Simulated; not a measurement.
# Which magnetic ion is it?

A crystal has the composition RbMBr3, where M is a 3d element. A calculation (PBE+U, spin-orbit coupling in second variation) gives:

```
S                                : 1
g, averaged over the cell's ions : ⊥ 2.1304, ∥ 2.1283
D, with anisotropic exchange     : +1.96 cm⁻¹ (+58.6 GHz)
moment in its sphere             : 1.56 μB
```

**Question.** Which ion is it, and why?

The crystal is RbNiBr3, space group P6_3/mmc. The spin sits on Ni, with 6 Br at 2.51 Å round it. With the usual charges of the other elements M must be +2. High-spin ions of that charge with S = 1 are d8 and d2, Ni and Ti; the sign of the g shift picks Ni²⁺ d⁸. Low-spin ions are left aside. The shift is positive: in a shell more than half full the orbital moment adds to the spin.

The run (SCF, magnetic anisotropy and fields at the nuclei, PBE+U, spin-polarised, RbNiBr3, 10 atoms, k-mesh 3×3×3, cutoff 420 eV) took 39 s on 2 threads of AMD EPYC 9R45 (Zen 5), shared host.

[Logs are printed without paths, hosts, clocks, repeated set-up lines and the standing remarks that a program may print on its own settings, such as how far it seeks lower states.]

[Hosts, paths, dates, database ids (printed as entryN), source tags and the programs' standing remarks are cut or masked in the printed files.]
